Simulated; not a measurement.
# The substitutional impurity Ru_C in C (Fd-3m) at charge +1

One charge state (+1) of a substitutional impurity in C (Fd-3m), run in a cell of 128 host atoms with 1 C taken out and 1 Ru put in.

Calculated with an electronic-structure code; plane-wave PAW DFT, PBEsol; relaxation and single points of a defect supercell at fixed charge in a uniform background.

## Step 1: Set-up

The cell holds 128 atoms: 127 C and 1 Ru. Its edges and angles: a = 10.052 Å, b = 10.052 Å, c = 10.052 Å, α = 60.0°, β = 60.0°, γ = 60.0°. It derives from C (space group Fd-3m). Nearest the centre at fractional (0.500, 0.500, 0.500): Ru85 at 0.00 Å, C86 at 1.54 Å, C54 at 1.54 Å, C78 at 1.54 Å, C84 at 1.54 Å, C53 at 2.51 Å, C55 at 2.51 Å, C83 at 2.51 Å. The cell carries charge +1.

The host's dielectric constants go in as inputs: 5.87 for the electrons alone, 5.87 with the ions, from a response run on this crystal (DFPT, PBEsol) at that run's own cell.

The cell's shortest repeat is 10.1 Å.

The run is spin-polarised, with the moment locked to 1 μB.

## Step 2: Geometry, PBEsol

Each atom starts 0.05 Å or so off its site in a random direction: a symmetric start keeps its symmetry, and would miss off-centre moves and Jahn–Teller distortions. Forces are taken at one point at (¼, ¼, ¼). The cell holds 1 electron fewer than the neutral one, with a uniform background that keeps it neutral on the whole. The electron count is odd, so at least one spin is unpaired; this run locks the moment at 1 μB.

The input, qp1_M1.relax/input.yaml:

```yaml
crystal:
  lattice:
    - [0.0, 1.77688093, 1.77688093]
    - [1.77688093, 0.0, 1.77688093]
    - [1.77688093, 1.77688093, 0.0]
  atoms:
    - { symbol: C, position: [0.0, 0.0, 0.0] }
    - { symbol: C, position: [0.25, 0.25, 0.25] }
  supercell: [4, 4, 4]
  defects: [{ substitution: { at: 84, symbol: Ru } }]
total_charge: 1
basis:
  ecutwfc: 420
  xc_grid: 2
hamiltonian:
  xc: pbesol
  pseudopotentials: { kind: paw, paw: { folder: soft_1 }, xc_functional: pbe }
kpoints:
  mp_grid: { grid: [1, 1, 1], shift: [0.25, 0.25, 0.25] }
magnetization:
  spin_polarized: true
  initial_magnetization: 1
  spin_locking: { lock_magnetization: hard }
scf:
  occupations: { method: fixed }
  max_iter: 100
output:
  forces: true
  charged_corrections: { epsilon: 5.87, static_epsilon: 5.87 }
relax:
  f_tol: 0.02
  max_steps: 80
  random_displacement: { amplitude: 0.05, seed: 6576 }
checkpoint:
  write: "../qp1_M1.relax.run"
  compress: false
  write_wavefunctions: true
  write_every: 100000
```

The run is started by

```sh
$ dft run input.yaml --threads 4 --pin off --max-ram 7536MiB --backend cpu --events-out ev --progress --plain --runs-dir out
```

Numbers of over 12 decimals in the logs are rounded to 6 here.

What it wrote:

```text
[... repeated set-up lines and file paths are left out, and long positions are rounded to six places ...]
Engine: dft, aarch64-unknown-linux-gnu
Pseudopotentials: kind: paw
Pseudopotential: C, paw, valence charge 4, recommended cutoff 420 eV (normal), soft_1/C.paw
Pseudopotential: Ru, paw, valence charge 16, recommended cutoff 420 eV (normal), soft_1/Ru.paw
Functional definition: PBEsol
  exchange = pbesol_x
  correlation = pbesol_c
Crystal: 128 atoms, lattice volume = 718.100 Å³
Basis set: ecut = 420 eV, 14163 PW (Γ), exchange–correlation on 144×144×144 points (8 copies of the dense FFT grid, shifted against one another)
Bands: 390, of which v1, the nominal top of the filled ones, is band 262 counted from 1 (261 counted from 0)
Symmetry: 1 space group operations
k-points: 1
Non-local potential: C, projectors of the file, l = 0: 2, l = 1: 2, l = 2: 1
Non-local potential: Ru, projectors of the file, l = 0: 3, l = 1: 2, l = 2: 2, l = 3: 1
PAW form: soft (Blöchl's): semilocal exchange-correlation on the pseudo side does not see the compensation charge
PAW frozen core: C, regenerated for the run's functional, and the local potential with it (the file was generated under x = pbe(κ = 0.804, μ = 0.219515), c = pbe(β = 0.066725))
PAW frozen core: Ru, regenerated for the run's functional, and the local potential with it (the file was generated under x = pbe(κ = 0.804, μ = 0.219515), c = pbe(β = 0.066725))
PAW one-centre angular grid: C, 110 points (default); XC on 64 Gauss nodes
PAW one-centre angular grid: Ru, 590 points (default); XC on 64 Gauss nodes
Initial density: superposition of atomic densities (chi_scale 0.1, normalization cell)
Starting moments: Σ|m| = 1 μB on 128 of 128 sites
Initial wavefunctions: pseudopotential atomic-orbital guess
Functional: x = pbesol(κ = 0.804, μ = 0.123457), c = pbesol(β = 0.046)
SCF iter   1: F=—  HF=-37167.850036 eV  |F-HF|=—  |Δ(HF+E_count)|=         —  Δρ=7.19e-2 (↑7.19e-2 ↓7.15e-2)  dr2=1.04e2  dr2_m=1.59e-2  M=1.000 μB ∫|m|=1.001 μB  β_m=0.30  ethr=3.10e-3  ⟨swp⟩=4.0  Hψ=2632  notcnv=0  defer=244
preconditioner: auto → Resta (q_TF=auto, 2.588 Å⁻¹)  ε∞=4.4  [insulator: Δε(μ)=0.075 eV  Ē_g=17.123 eV  n_scr=180 (ndim 8)  ℏωp=31.4 eV  f_vac=0.000  ε∞_Penn≈4.4]
spin=Collinear: Resta preconditioning applied to the charge; magnetization (m = ρ↑ − ρ↓) channel mixes plain (no charge-response kernel on spin).
SCF iter   2: F=—  HF=-37148.783245 eV  |F-HF|=—  |Δ(HF+E_count)|=    1.91e1  Δρ=5.17e-2 (↑5.17e-2 ↓5.12e-2)  dr2=5.43e1  dr2_m=6.16e-3  M=1.000 μB ∫|m|=1.008 μB  β_m=0.65  ethr=3.10e-3  ⟨swp⟩=3.0  Hψ=1324  notcnv=0  defer=244
SCF iter   3: F=—  HF=-37128.514766 eV  |F-HF|=—  |Δ(HF+E_count)|=    2.03e1  Δρ=1.78e-2 (↑6.52e-3 ↓1.78e-2)  dr2=7.73e0  dr2_m=3.12e-1  M=1.000 μB ∫|m|=1.099 μB  β_m=0.54  ethr=3.10e-3  ⟨swp⟩=3.0  Hψ=1881  notcnv=0  defer=248
SCF iter   4: F=—  HF=-37127.691063 eV  |F-HF|=—  |Δ(HF+E_count)|=   8.24e-1  Δρ=4.28e-3 (↑3.58e-3 ↓4.28e-3)  dr2=2.62e-1  dr2_m=6.39e-3  M=1.000 μB ∫|m|=1.050 μB  β_m=0.63  ethr=1.48e-3  ⟨swp⟩=3.0  Hψ=1330  notcnv=0  defer=246
SCF iter   5: F=—  HF=-37127.777297 eV  |F-HF|=—  |Δ(HF+E_count)|=   8.62e-2  Δρ=1.79e-3 (↑1.30e-3 ↓1.79e-3)  dr2=4.76e-2  dr2_m=2.45e-3  M=1.000 μB ∫|m|=1.052 μB  β_m=0.79  ethr=5.01e-5  ⟨swp⟩=2.0  Hψ=807  notcnv=0  defer=253
SCF iter   6: F=—  HF=-37127.794071 eV  |F-HF|=—  |Δ(HF+E_count)|=   1.68e-2  Δρ=5.65e-4 (↑2.75e-4 ↓5.65e-4)  dr2=5.17e-3  dr2_m=3.43e-4  M=1.000 μB ∫|m|=1.054 μB  β_m=0.76  ethr=9.10e-6  ⟨swp⟩=3.5  Hψ=1110  notcnv=0  defer=253
SCF iter   7: F=—  HF=-37127.793164 eV  |F-HF|=—  |Δ(HF+E_count)|=   9.06e-4  Δρ=2.26e-4 (↑6.17e-5 ↓2.26e-4)  dr2=7.13e-4  dr2_m=9.00e-5  M=1.000 μB ∫|m|=1.054 μB  β_m=0.88  ethr=9.89e-7  ⟨swp⟩=2.0  Hψ=1305  notcnv=0  defer=253
SCF iter   8: F=—  HF=-37127.793114 eV  |F-HF|=—  |Δ(HF+E_count)|=   5.08e-5  Δρ=5.24e-5 (↑1.79e-5 ↓5.24e-5)  dr2=4.09e-5  dr2_m=4.58e-6  M=1.000 μB ∫|m|=1.055 μB  β_m=0.90  ethr=1.36e-7  ⟨swp⟩=2.5  Hψ=910  notcnv=0  defer=253
SCF iter   9: F=—  HF=-37127.793108 eV  |F-HF|=—  |Δ(HF+E_count)|=   5.83e-6  Δρ=1.58e-5 (↑5.18e-6 ↓1.58e-5)  dr2=3.39e-6  dr2_m=4.20e-7  M=1.000 μB ∫|m|=1.055 μB  β_m=0.94  ethr=1.91e-9  ⟨swp⟩=4.0  Hψ=2062  notcnv=0
SCF iter  10: F=-37127.793107 eV  HF=-37127.793107 eV  |F-HF|=2.16e-7  |Δ(HF+E_count)|=   3.54e-7  Δρ=3.49e-6 (↑1.82e-6 ↓3.49e-6)  dr2=2.54e-7  dr2_m=1.34e-8  M=1.000 μB ∫|m|=1.055 μB  ethr=6.49e-10  ⟨swp⟩=3.0  Hψ=1617  notcnv=0
SCF 1 converged in 10 iterations: F = -37127.793107 eV  dr2 = 2.54e-7
  greatest PAW one-centre occupation: 1.000 electrons in one spin orbital (limit 2), on the Ru atom at site 84 (counted from 0), in its partial waves of l = 0
relax step   1: F+E_penalty+E_count = -37127.79310720 eV  Δ(F+E_penalty+E_count) = +0.000e0 eV  max|allowed force component| = 1.582e1 eV/Å  Δτ_max = 0.0000 Å  (10 SCF iters, dr2 threshold 1.00e-5 eV, accepted)
[... the SCF cycles and remarks between the steps are left out from here to the last step ...]
relax step   2: F+E_penalty+E_count = -37141.76565823 eV  Δ(F+E_penalty+E_count) = -1.397e1 eV  max|allowed force component| = 5.567e0 eV/Å  Δτ_max = 0.1739 Å  (16 SCF iters, dr2 threshold 1.00e-4 eV, accepted)
relax step   3: F+E_penalty+E_count = -37144.36459144 eV  Δ(F+E_penalty+E_count) = -2.599e0 eV  max|allowed force component| = 1.231e0 eV/Å  Δτ_max = 0.1086 Å  (37 SCF iters, dr2 threshold 1.00e-4 eV, accepted)
relax step   4: F+E_penalty+E_count = -37144.45928583 eV  Δ(F+E_penalty+E_count) = -9.469e-2 eV  max|allowed force component| = 2.265e-1 eV/Å  Δτ_max = 0.0566 Å  (17 SCF iters, dr2 threshold 9.47e-5 eV, accepted)
relax step   5: F+E_penalty+E_count = -37144.44248923 eV  Δ(F+E_penalty+E_count) = +1.680e-2 eV  max|allowed force component| = 4.557e-1 eV/Å  Δτ_max = 0.0503 Å  (20 SCF iters, dr2 threshold 3.21e-6 eV, rejected (line search))
relax step   6: F+E_penalty+E_count = -37144.46531718 eV  Δ(F+E_penalty+E_count) = -6.031e-3 eV  max|allowed force component| = 5.100e-2 eV/Å  Δτ_max = 0.0149 Å  (17 SCF iters, accepted)
relax step   7: F+E_penalty+E_count = -37144.46571180 eV  Δ(F+E_penalty+E_count) = -3.946e-4 eV  max|allowed force component| = 5.644e-2 eV/Å  Δτ_max = 0.0025 Å  (13 SCF iters, accepted)
relax step   8: F+E_penalty+E_count = -37144.46529739 eV  Δ(F+E_penalty+E_count) = +4.144e-4 eV  max|allowed force component| = 1.030e-1 eV/Å  Δτ_max = 0.0119 Å  (12 SCF iters, rejected (line search))
relax step   9: F+E_penalty+E_count = -37144.46641510 eV  Δ(F+E_penalty+E_count) = -7.033e-4 eV  max|allowed force component| = 3.956e-2 eV/Å  Δτ_max = 0.0040 Å  (13 SCF iters, accepted)
relax step  10: F+E_penalty+E_count = -37144.46225394 eV  Δ(F+E_penalty+E_count) = +4.161e-3 eV  max|allowed force component| = 1.619e-1 eV/Å  Δτ_max = 0.0130 Å  (10 SCF iters, dr2 threshold 7.68e-7 eV, rejected (line search))
relax step  11: F+E_penalty+E_count = -37144.46666880 eV  Δ(F+E_penalty+E_count) = -2.537e-4 eV  max|allowed force component| = 1.755e-2 eV/Å  Δτ_max = 0.0025 Å  (16 SCF iters, accepted)
relax step  12: F+E_penalty+E_count = -37144.46667946 eV  Δ(F+E_penalty+E_count) = -1.065e-5 eV  max|allowed force component| = 2.133e-2 eV/Å  Δτ_max = 0.0017 Å  (10 SCF iters, accepted)
SCF iter   1: F=—  HF=-37144.467466 eV  |F-HF|=—  |Δ(HF+E_count)|=         —  Δρ=1.48e-4 (↑3.89e-5 ↓1.48e-4)  dr2=3.15e-4  dr2_m=3.36e-5  M=1.000 μB ∫|m|=1.070 μB  β_m=0.30  ethr=1.02e-6  ⟨swp⟩=4.0  Hψ=951  notcnv=0  defer=247
SCF iter   2: F=—  HF=-37144.467544 eV  |F-HF|=—  |Δ(HF+E_count)|=   7.79e-5  Δρ=6.01e-4 (↑3.61e-5 ↓6.01e-4)  dr2=5.80e-3  dr2_m=5.61e-4  M=1.000 μB ∫|m|=1.071 μB  β_m=0.30  ethr=6.01e-8  ⟨swp⟩=2.0  Hψ=1315  notcnv=0  defer=244
SCF iter   3: F=—  HF=-37144.467471 eV  |F-HF|=—  |Δ(HF+E_count)|=   7.25e-5  Δρ=9.08e-5 (↑2.41e-5 ↓9.08e-5)  dr2=1.23e-4  dr2_m=1.26e-5  M=1.000 μB ∫|m|=1.070 μB  β_m=0.28  ethr=6.01e-8  ⟨swp⟩=2.0  Hψ=1055  notcnv=0  defer=244
SCF iter   4: F=—  HF=-37144.467443 eV  |F-HF|=—  |Δ(HF+E_count)|=   2.79e-5  Δρ=4.64e-5 (↑1.61e-5 ↓4.64e-5)  dr2=1.01e-5  dr2_m=3.18e-6  M=1.000 μB ∫|m|=1.070 μB  β_m=0.25  ethr=2.35e-8  ⟨swp⟩=1.0  Hψ=536  notcnv=0  defer=244
SCF iter   5: F=—  HF=-37144.466715 eV  |F-HF|=—  |Δ(HF+E_count)|=   7.28e-4  Δρ=6.44e-6 (↑5.28e-6 ↓6.44e-6)  dr2=6.95e-7  dr2_m=3.22e-8  M=1.000 μB ∫|m|=1.070 μB  β_m=0.39  ethr=1.94e-9  ⟨swp⟩=3.0  Hψ=1058  notcnv=0  defer=244
SCF iter   6: F=—  HF=-37144.466715 eV  |F-HF|=—  |Δ(HF+E_count)|=   1.28e-7  Δρ=4.43e-6 (↑1.45e-6 ↓4.43e-6)  dr2=1.90e-7  dr2_m=2.84e-8  M=1.000 μB ∫|m|=1.070 μB  β_m=0.47  ethr=1.33e-10  ⟨swp⟩=2.5  Hψ=1058  notcnv=0  defer=244
iter 7 did not close the SCF: its close was put off for a magnetic moment that had not settled (scf_convergence_deferred on its scf_iter line)
SCF iter   7: F=-37144.466715 eV  HF=-37144.466715 eV  |F-HF|=1.78e-8  |Δ(HF+E_count)|=   2.12e-8  Δρ=2.05e-6 (↑4.24e-7 ↓2.05e-6)  dr2=2.81e-8  dr2_m=7.06e-9  M=1.000 μB ∫|m|=1.070 μB  β_m=0.67  ethr=1.91e-11  ⟨swp⟩=4.0  Hψ=1837  notcnv=0
iter 8 did not close the SCF: its close was put off for a magnetic moment that had not settled (scf_convergence_deferred on its scf_iter line)
SCF iter   8: F=-37144.466715 eV  HF=-37144.466715 eV  |F-HF|=5.60e-9  |Δ(HF+E_count)|=  5.46e-10  Δρ=6.75e-7 (↑1.09e-7 ↓6.75e-7)  dr2=6.66e-9  dr2_m=7.42e-10  M=1.000 μB ∫|m|=1.070 μB  β_m=0.72  ethr=5.37e-12  ⟨swp⟩=1.0  Hψ=1582  notcnv=0
SCF iter   9: F=-37144.466715 eV  HF=-37144.466715 eV  |F-HF|=7.28e-11  |Δ(HF+E_count)|=  8.73e-11  Δρ=1.50e-7 (↑2.96e-8 ↓1.50e-7)  dr2=1.16e-10  dr2_m=3.50e-11  M=1.000 μB ∫|m|=1.070 μB  ethr=1.27e-12  ⟨swp⟩=1.0  Hψ=1327  notcnv=0
SCF 13 converged in 9 iterations: F = -37144.466715 eV  dr2 = 1.16e-10
relax step  13: F+E_penalty+E_count = -37144.46671473 eV  Δ(F+E_penalty+E_count) = -3.527e-5 eV  max|allowed force component| = 5.357e-3 eV/Å  Δτ_max = 0.0005 Å  (9 SCF iters, accepted)
NSCF: frozen V_eff on 1 k-points
the band table was solved once a step of the walk had ended and its energy, with any forces and stress, was formed, with the checks that follow a solve (3623 applications of the Hamiltonian). They found nothing against the state; [...]
SCF converged after 9 iterations
Stability checked in part: among states of this total moment the steps that led to this state did not find it unstable. No probe was made; neither looks for a lower state of another moment (fixed_total_moment; see scf.lower_state_search)
Magnetization: 1.0000 μB (262.0000 up, 261.0000 down)
Absolute magnetization: 1.0727 μB (∫|ρ↑−ρ↓|, with the PAW one-centre terms)
Spin contamination: 0.0011 ħ² per cell (⟨S²⟩ above its minimum at these occupations)
Per-site moments (μB) at R_I (Å): [(0.00218536, 0.633973), (0.0017479, 0.633836), (0.00224432, 0.633678), [... 125 left out ...]
Free energy (F): -37144.466715 eV
Harris-Foulkes:  -37144.466715 eV  (|F-HF|=7.28e-11)
Internal energy: -37144.466715 eV  (E = F + TS)
E sigma→0 (E₀):  -37144.466715 eV
Fermi energy:    13.627597 (↑ 13.590876, ↓ 13.627597) eV
--- Per-component energies (eV) ---
  E_band       = 2220.788913
  E_kinetic    = 11925.902221
  E_local      = -8987.497502  (includes V_loc(G=0)·N_el)
  E_nonlocal   = 3345.925426
  E_hartree    = 2454.054277
  E_xc         = -6197.247896
  E_vxc        = -7682.982903  (∫ρ·V_xc dr)
  E_paw        = -15649.460163  (= ΣΔE_a)
  E_vpaw       = -1288.670472  (= ΣTr[D̂ρ^β])
  E_aug_tail   = 0.003255  (compensation charges beyond the density's cutoff)
  E_ewald      = -24039.079391
  E_core_change = 2.933058  (= ΣΔE_core)
  E_smearing   = -0.000000  (= −TS)
  E_closure    = 0.000000  (closes the sum)
  E_deformation_potential = 22.219496  (in the stress; not in F)
  Σ components = -37144.466715   (vs F -37144.466715, Δ=0.00e0)
--- Forces (eV/Å), atoms counted from 1 ---
  atom   1  C      0.00012424    -0.00003222     0.00022292
  atom   2  C      0.00010659     0.00077225    -0.00003272
  [... 50 atoms left out ...]
  atom  53  C      0.00187923    -0.00155792     0.00019890
  atom  54  C     -0.00147669     0.00007892     0.00066978
  atom  55  C      0.00010929    -0.00252215    -0.00132916
  [... 5 atoms left out ...]
  atom  61  C      0.00155432    -0.00351082    -0.00179969
  [... 16 atoms left out ...]
  atom  78  C     -0.00081270    -0.00055047    -0.00016672
  atom  79  C      0.00095878     0.00074884    -0.00245050
  [... 4 atoms left out ...]
  atom  84  C     -0.00100564    -0.00509187    -0.00182179
  atom  85  Ru    -0.00407349     0.00301040     0.00351683
  atom  86  C      0.00200127     0.00124436    -0.00535731
  atom  87  C      0.00040881     0.00105788     0.00366978
  [... 41 atoms left out ...]
  max |Σ_I F_I| component: 7.29e-6 eV/Å
--- Charged-cell corrections in eV (Makov–Payne, q = +1.000 e, ε = 5.870) ---
  F (periodic)     = -37144.466715  (uncorrected; the corrections below are reported, never added to it)
  E_corr1          = +0.395605  (monopole, q²α_M/2εL)
  F Makov-Payne    = -37144.071110  (F + E_corr1; no measured alignment; for a localised charge, not one spread in a band: unchecked)
  no potential alignment in this run, which stands beside a crystal: run the host's input off dft write-host-input, and read the two finished runs by dft place-levels (neither reads a slab, a wire or a sheet, whose cell leaves a vacuum)
--- Band table (eV) ---
  k-point 0 ↑: bands = ["-58.2754", "-28.9969", "-28.4854", "-28.4478", [... 382 left out ...] "24.7391", "24.7415", "24.8152", "24.8292"]
  k-point 0 ↓: bands = ["-57.9376", "-28.4414", "-28.2329", "-28.2050", [... 382 left out ...] "24.7471", "24.7474", "24.8254", "24.8352"]
--- Relaxed structure (13 steps of the walk, 10 accepted, 0 SCFs on fresh bases) ---
  F+E_penalty+E_count = -37144.46671473 eV   max|allowed force component| = 5.357e-3 eV/Å
  atoms:
    - { symbol: C, position: [0.000553, -0.000211, -0.000113] }
    - { symbol: C, position: [0.063086, 0.062323, 0.062212] }
    [... 50 atoms left out ...]
    - { symbol: C, position: [0.243545, 0.500415, 0.501201] }
    - { symbol: C, position: [0.277629, 0.574005, 0.574504] }
    - { symbol: C, position: [0.244286, 0.500384, 0.754634] }
    [... 5 atoms left out ...]
    - { symbol: C, position: [0.245509, 0.754053, 0.500220] }
    [... 16 atoms left out ...]
    - { symbol: C, position: [0.574751, 0.276921, 0.574482] }
    - { symbol: C, position: [0.501155, 0.243526, 0.754619] }
    [... 4 atoms left out ...]
    - { symbol: C, position: [0.575401, 0.574620, 0.278825] }
    - { symbol: Ru, position: [0.498538, 0.497854, 0.499956] }
    - { symbol: C, position: [0.574305, 0.573533, 0.570397] }
    - { symbol: C, position: [0.501004, 0.500242, 0.753652] }
    [... 41 atoms left out ...]
```

The job ended after 11 min (4 threads of Arm Neoverse V1, shared host; peak memory 3.4 GiB).

Step by step:

| step | energy less that of the first step (eV) | largest force component (eV/Å) |
| --- | --- | --- |
| 1 | 0.0000 | 15.8209 |
| 2 | -13.9726 | 5.5670 |
| 3 | -16.5715 | 1.2309 |
| 4 | -16.6662 | 0.2265 |
| 5 | -16.6494 | 0.4557 |
| 6 | -16.6722 | 0.0510 |
| 7 | -16.6726 | 0.0564 |
| 8 | -16.6722 | 0.1030 |
| 9 | -16.6733 | 0.0396 |
| 10 | -16.6691 | 0.1619 |
| 11 | -16.6736 | 0.0176 |
| 12 | -16.6736 | 0.0213 |
| 13 | -16.6736 | 0.0054 |

Relaxation steps 5, 8, 10 were tried and not accepted.

The atoms that moved most (Å, from the sites as typed, ahead of the random displacement, the mean shift of all atoms taken out):

| atom | dx | dy | dz | length |
| --- | --- | --- | --- | --- |
| C54 | 0.170 | -0.165 | -0.169 | 0.291 |
| C78 | -0.165 | 0.170 | -0.169 | 0.291 |
| C84 | -0.150 | -0.150 | 0.175 | 0.275 |
| C86 | 0.137 | 0.137 | 0.159 | 0.251 |
| C53 | 0.014 | -0.040 | -0.046 | 0.062 |
| C77 | -0.040 | 0.014 | -0.046 | 0.062 |
| C55 | 0.039 | -0.010 | -0.041 | 0.057 |
| C79 | -0.010 | 0.038 | -0.041 | 0.057 |

The largest force component ends at 0.0054 eV/Å, within the tolerance of 0.02 eV/Å. The energy fell by 16.67 eV, counted from the randomly displaced start.

Neighbours of Ru85 at the end:

```
atom  distance (Å)
 C54         1.813
 C78         1.813
 C84         1.816
 C86         1.821
 C83         2.536
 C53         2.544
 C77         2.544
 C55         2.558
 C79         2.558
 C61         2.559
C109         2.560
 C87         2.575
 C91         2.579
C115         2.580
 C93         2.598
C117         2.598
```

[end of part 1 of 2]

[Logs are printed without paths, hosts, clocks, repeated set-up lines and the standing remarks that a program may print on its own settings, such as how far it seeks lower states.]

[Hosts, paths, dates, database ids (printed as entryN), source tags and the programs' standing remarks are cut or masked in the printed files.]

[A defect's name tells the site on which it was built; relaxed atoms can leave that site.]

[For some hosts the program warned that the k-mesh of the response run may be too coarse for force constants and the static dielectric constant; such warnings are not shown here.]
